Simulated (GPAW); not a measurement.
**A GW run on TiNCl (Pmmn) in GPAW, with inputs changed**

Aim: change inputs of a GW run on TiNCl (Pmmn) and see what moves.

Calculated with GPAW 26.7.0; LDA and many-body steps on it, plane waves.

This is a report of a sequence of runs, with most program output left out.

**1. Starting point**

It takes space group Pmmn (No. 59, orthorhombic). Conventional cell: a = 3.258 Å, b = 3.937 Å, c = 7.803 Å, α = 90.00°, β = 90.00°, γ = 90.00°. Nearest to Ti lie 4 N at 2.01 Å and 2 Cl at 2.42 Å. Nearest to N lie 4 Ti at 2.01 Å. Cl has 2 Ti at 2.42 Å nearest. Farther neighbours and most contacts between anions are not listed.

Structure file:

```
Ti N Cl
1.0
     3.25800    0.00000    0.00000
     0.00000    3.93700    0.00000
     0.00000    0.00000    7.80300
Ti N Cl
2 2 2
Direct
  0.00000 0.50000 0.10000
  0.50000 0.00000 0.90000
  0.50000 0.50000 0.95000
  0.00000 0.00000 0.05000
  0.50000 0.50000 0.33000
  0.00000 0.00000 0.67000
```

The cell and positions come from the Crystallography Open Database and are kept as given unless a step says otherwise.

**2. Base**

This step: GPAW 26.7.0; G0W0 on LDA, plane waves, PAW.

G0W0 replaces the xc potential by the self-energy, built once from these orbitals. Only a window of levels is corrected, while the sums run over the empty bands that the input names.

File run.py:

```python
import json
import numpy as np
from gpaw.mpi import world
from gpaw.response.g0w0 import G0W0

gw = G0W0('full.gpw',
    filename='gw',
    kpts=[0, 1],
    bands=(22, 26),
    ecut=60,
    nbands=105,
    integrate_gamma='WS',
    ppa=True)
gw.calculate()
res = {mode: {k: v for k, v in r.items() if k != 'sigma_eskwn'}
       for mode, r in gw.all_results.items()}

if world.rank == 0:
    with open('result.json', 'w') as f:
        json.dump(res, f, default=lambda x: x.tolist())
```

Started as:

```sh
$ mpirun -n 8 gpaw python run.py
```

The job ended after 48 s (8 MPI ranks of Arm Neoverse V1, shared host; peak memory 3 GiB).

Numbers from this step:

```yaml
g0w0_gap_on_the_points_computed: 1.591 eV
least_direct_g0w0_gap_on_the_computed_points: 1.591 eV
z_at_the_valence_top: 0.7629
z_at_the_conduction_bottom: 0.7594
starting_gap_on_the_mesh: 0.5299 eV
k_of_the_valence_top: 0, 0, 0.5
k_of_the_conduction_bottom: 0, 0, 0
```

The gap on the mesh goes from 0.53 eV to 1.59 eV, a correction of +1.06 eV.

**3. Treatment of q = 0**

run.py, as its differences from that of step 2:

```diff
@@ -9,5 +9,5 @@
     bands=(22, 26),
-    ecut=60,
-    nbands=105,
-    integrate_gamma='WS',
+    ecut=80,
+    nbands=162,
+    integrate_gamma='reciprocal',
     ppa=True)
```

Started as:

```sh
$ mpirun -n 8 gpaw python run.py
```

Elapsed: 86 s, on 8 MPI ranks; peak memory 3.2 GiB; 11 min of CPU time.

This step gave:

```yaml
g0w0_gap_on_the_points_computed: 1.693 eV
least_direct_g0w0_gap_on_the_computed_points: 1.693 eV
z_at_the_valence_top: 0.7616
z_at_the_conduction_bottom: 0.7599
starting_gap_on_the_mesh: 0.5299 eV
k_of_the_valence_top: 0, 0, 0.5
k_of_the_conduction_bottom: 0, 0, 0
```

Against G0W0 in GPAW (4×4×2 mesh, 105 bands, screening to 60 eV, Godby-Needs plasmon pole), the gap moves by +0.102 eV.

**4. No empty band in the sums**

run.py, as its differences from that of step 3:

```diff
@@ -10,4 +10,4 @@
     ecut=80,
-    nbands=162,
-    integrate_gamma='reciprocal',
+    nbands=24,
+    integrate_gamma='WS',
     ppa=True)
```

Started as:

```sh
$ mpirun -n 8 gpaw python run.py
```

It took 15 s on 8 MPI ranks; peak memory 3.5 GiB.

The run ended normally, though the input holds a fault or crude settings.

The fault put into this input: no empty band in the sums.

**5. Side by side**

Times are wall times on 8 MPI ranks of Arm Neoverse V1, shared host, good to a factor of about two.

```tsv
run	mesh	bands	screening cutoff (eV)	DFT gap (eV)	gap on the mesh (eV)	direct (eV)	time
base	4×4×2	105	60	0.530	1.591	1.591	48 s
treatment of q = 0	4×4×2	162	80	0.530	1.693	1.693	86 s
```

**6. What came out**

```yaml
base: 1.591 eV
treatment_of_q_0: 1.693 eV
known_limits: not at the basis limit; coarse k mesh
```

What this shows: Treatment of q = 0: +0.102 eV against base (keys changed: ecut_chi, nbands and integrate_gamma; the shift is their joint effect). Bands and cutoff are finite, so the gap is not at the basis limit. The miss can reach some tenths of an eV and take either sign; the mesh is an error of its own. These stock PAW sets were not made for GW. In the G0W0 runs levels were corrected at 2 k points alone, so a gap called «on the mesh» is the least over those, and an edge elsewhere would be missed. The 4×4×2 mesh is coarse for this cell, which bears on the long-range parts of exchange and screening.

[Paths, hosts, dates, memory and timing lines, banners, echoed tables and standing remarks are left out of the program output.]

[Logs are printed without paths, hosts, clocks, repeated set-up lines and the standing remarks that a program may print on its own settings, such as how far it seeks lower states.]

[Runs of the session that timed out or met a known fault of the program may be left out.]

[Hosts, paths, dates, database ids (printed as entryN), source tags and the programs' standing remarks are cut or masked in the printed files.]
